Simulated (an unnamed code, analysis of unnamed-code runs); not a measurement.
# V_Br (site 2) in monolayer HgBr2: energy, spin and levels, part 3 of 3

We look for the structure, spin, formation energy and gap states of neutral V_Br (site 2) in monolayer HgBr2. Model: a cell of 36 host atoms with 1 Br taken out.

unnamed code; plane-wave PAW DFT, PBEsol and LDA; supercells relaxed in a periodic cell with vacuum, the primitive cell and the final single points with the Coulomb interaction cut along the normal.

So far, gap on the k-mesh (eV): step 4 (band edges against the vacuum level) 2.13.

**6. Energies and states on the vacuum scale (continued)**

Level of this step: plane-wave PAW DFT, PBEsol, Coulomb cut-off along the normal; single point of a defect in a monolayer on the structure relaxed with PBEsol; PAW set soft_1 (unnamed code).

From eigenstates.tsv, first k-point; energies on the run's zero. The participation number counts the atoms that a state is spread over, of 35; bands count from 0.

```
spin  band  energy (eV)  occupation  participation  largest share on  share
down   194       -7.149        1.00           23.8               Br7   0.07
down   195       -7.048        1.00           20.8              Br22   0.10
down   196       -7.040        1.00           21.6              Br16   0.09
down   197       -6.987        1.00           22.2              Br25   0.06
down   198       -6.907        1.00           26.7              Br33   0.06
down   199       -6.892        1.00           23.7              Br30   0.08
down   200       -4.857        0.00           26.6              Hg21   0.08
down   201       -4.528        0.00           17.6              Hg10   0.12
down   202       -4.463        0.00           23.9               Hg1   0.09
down   203       -4.462        0.00           21.3              Hg12   0.10
down   204       -4.205        0.00           28.5              Hg21   0.07
  up   195       -7.057        1.00           20.6              Br22   0.10
  up   196       -7.049        1.00           21.0              Br16   0.10
  up   197       -6.999        1.00           22.8              Br25   0.06
  up   198       -6.919        1.00           26.7              Br33   0.06
  up   199       -6.902        1.00           23.6              Br30   0.08
  up   200       -4.912        1.00           24.7              Hg21   0.09
  up   201       -4.546        0.00           17.8              Hg10   0.12
  up   202       -4.489        0.00           23.8               Hg1   0.08
  up   203       -4.484        0.00           21.0              Hg12   0.10
  up   204       -4.237        0.00           28.3              Hg11   0.06
  up   205       -4.075        0.00           15.9              Hg21   0.15
```

Under PBEsol at the zone centre alone, the highest filled state is spin up, spread over 25 of 35 atoms, and the lowest empty one, 0.06 eV above it, is spin down, spread over 27 of 35 atoms.

The largest moments in the atoms' spheres: Hg21 0.05, Hg28 0.04, Hg27 0.03, Br33 0.03, Br9 0.03, Br30 0.03 μB.

Formation energy from total energies, with Br (solid Br2 (Cmce)) as references:

```
total moment (μB)  formation energy (eV)
                1                   1.80
```

At the limits that the elements set: 1.80 eV (Br-rich) and 1.16 eV (Hg-rich); other compounds of these elements are not counted.

**7. The same structures under LDA**

LDA on the structures relaxed with PBEsol shows how much of the energy belongs to the functional at a fixed structure; lattice and atoms are not at rest under it.

q0_M1.point.lda/input.yaml

```yaml
crystal:
  lattice:
    - [13.96616944, 0.0, 0.0]
    - [-6.98308472, 12.09505753, 0.0]
    - [0.0, 0.0, 33.0]
  atoms:
    - { symbol: Hg, position: [0.00281301, 0.0025298, 0.49872508] }
    - { symbol: Hg, position: [0.3333131, 0.16742151, 0.49712756] }
[... 6 atom lines left out ...]
    - { symbol: Br, position: [0.5034396, 0.33737765, 0.54653646] }
[... 11 atom lines left out ...]
    - { symbol: Hg, position: [0.66611703, 0.31496743, 0.50635464] }
[... 5 atom lines left out ...]
    - { symbol: Hg, position: [0.4832989, 0.50052077, 0.51046712] }
    - { symbol: Hg, position: [0.84992621, 0.6843038, 0.50820226] }
[... 2 atom lines left out ...]
    - { symbol: Br, position: [0.50311062, 0.65739787, 0.45462805] }
[... 1 atom line left out ...]
    - { symbol: Br, position: [0.82717656, 0.5000318, 0.54458739] }
[... 1 atom line left out ...]
    - { symbol: Br, position: [1.01945745, 0.85169574, 0.55059161] }
  periodic: [true, true, false]
basis:
  ecutwfc: 420
  xc_grid: 2
hamiltonian:
  xc: lda
  pseudopotentials: { kind: paw, paw: { folder: soft_1 }, xc_functional: pbe }
kpoints:
  mp_grid: { grid: [1, 1, 1] }
magnetization:
  spin_polarized: true
  initial_magnetization: 1
  spin_locking: { lock_magnetization: hard }
scf:
  occupations: { method: fixed }
  max_iter: 80
output:
  forces: true
  eigenvalues: true
checkpoint:
  write: "../q0_M1.point.lda.run"
  compress: false
  write_wavefunctions: false
  write_every: 100000
```

Started as:

```bash
dft run input.yaml --threads 32 --pin off --max-ram 84787MiB --backend cuda --events-out ev --progress --plain --runs-dir out --max-vram 78GiB
```

Log:

```text
[...]
Crystal: 35 atoms, lattice volume = 5574.414 Å³
Basis set: ecut = 420 eV, 109077 PW (Γ), exchange–correlation on 192×192×450 points (8 copies of the dense FFT grid, shifted against one another)
Bands: 242, of which v1, the nominal top of the filled ones, is band 201 counted from 1 (200 counted from 0)
[...]
k-points: 1
[...]
SCF iter   1: F=—  HF=-224264.523521 eV  |F-HF|=—  |Δ(HF+E_count)|=         —  Δρ=5.87e-3 (↑5.87e-3 ↓5.86e-3)  dr2=1.86e1  dr2_m=7.37e-3  M=1.000 μB ∫|m|=1.004 μB  β_m=0.30  ethr=3.10e-3  ⟨swp⟩=7.0  H [...]
[...]
SCF iter   2: F=—  HF=-224259.447178 eV  |F-HF|=—  |Δ(HF+E_count)|=    5.08e0  Δρ=2.87e-3 (↑2.83e-3 ↓2.87e-3)  dr2=2.81e0  dr2_m=4.83e-3  M=1.000 μB ∫|m|=1.006 μB  β_m=0.39  ethr=3.10e-3  ⟨swp⟩=3.0  H [...]
[...]
SCF iter   6: F=—  HF=-224258.628420 eV  |F-HF|=—  |Δ(HF+E_count)|=   4.91e-3  Δρ=1.07e-4 (↑1.07e-4 ↓9.44e-5)  dr2=3.15e-3  dr2_m=3.27e-5  M=1.000 μB ∫|m|=1.028 μB  β_m=0.54  ethr=3.79e-6  ⟨swp⟩=3.5   [...]
[...]
SCF iter  13: F=-224258.628455 eV  HF=-224258.628455 eV  |F-HF|=1.11e-9  |Δ(HF+E_count)|=   9.17e-9  Δρ=1.02e-7 (↑1.00e-7 ↓1.02e-7)  dr2=2.55e-9  dr2_m=3.31e-10  M=1.000 μB ∫|m|=1.030 μB  β_m=0.52  et [...]
[...]
SCF 1 converged in 14 iterations: F = -224258.628455 eV  dr2 = 1.09e-10
[...]
SCF converged after 14 iterations
[...]
```

Run time: 6.3 s. Hardware: 1 × NVIDIA GB200 with 32 threads of Arm Neoverse V2, shared host; peak memory 2.1 GiB.

Formation energy from total energies, with Br (solid Br2 (Cmce)) as references:

```
total moment (μB)  formation energy (eV)
                1                   1.79
```

At the limits that the elements set: 1.79 eV (Br-rich) and 1.24 eV (Hg-rich); other compounds of these elements are not counted.

Against PBEsol the formation energy goes from 1.80 to 1.79 eV.

**8. Results**

| Item | Value |
| --- | --- |
| valence top of the perfect sheet below vacuum | 6.86 eV |
| gap of the perfect sheet (PBEsol), on this mesh alone | 2.13 eV |
| largest displacement, common shift taken out | 0.43 Å |
| atoms nearest to the centre | Hg 3.14, Hg 3.16, Hg 3.20, Br 3.78, Br 3.85, Br 3.88, Br 3.91, Br 3.94 Å |
| formation energy, elements as references (PBEsol) | 1.80 eV |
| formation energy, elements as references (LDA) | 1.79 eV |
| moment of the lowest state among those obtained | 1 μB |
| levels over 0.1 eV inside the gap, on about a quarter of the atoms or fewer | 0 |
| further levels over 0.1 eV inside the gap, spread wider | 2 |

In words: Under PBEsol the neutral defect costs 1.80 eV against the perfect sheet and the elements' reference phases, with the moment held at 1 μB, the only one obtained. At the first k-point no level inside the gap and clear of its edges is confined to about a quarter of the atoms or fewer. 2 more levels lie inside the gap, spread over more atoms. At the first k-point spread-out states at the conduction bottom hold 1.0 electrons: the defect gives electrons to the sheet's band, as a shallow donor does. The held moment may then belong to band states. The energy depends on the cell's size and k-points through band filling. Across PBEsol and LDA the formation energy spans 0.01 eV on one structure. What this leaves open: the images lie 14.0 Å apart in the plane; semilocal functionals make the gap too small and spread bound carriers; Kohn–Sham levels are not transition levels, and excitons, strong in sheets, are left out; spin–orbit coupling, which matters for the heavy atoms here, is left out; a free-standing sheet, no substrate.

[Logs are printed without paths, hosts, clocks, repeated set-up lines and the standing remarks that a program may print on its own settings, such as how far it seeks lower states.]

[Hosts, paths, dates, database ids (printed as entryN), source tags and the programs' standing remarks are cut or masked in the printed files.]

[Maps of the electrostatic potential energy from the unnamed code leave out the sawtooth potential of an applied field or a dipole correction, so their vacuum need not be flat.]
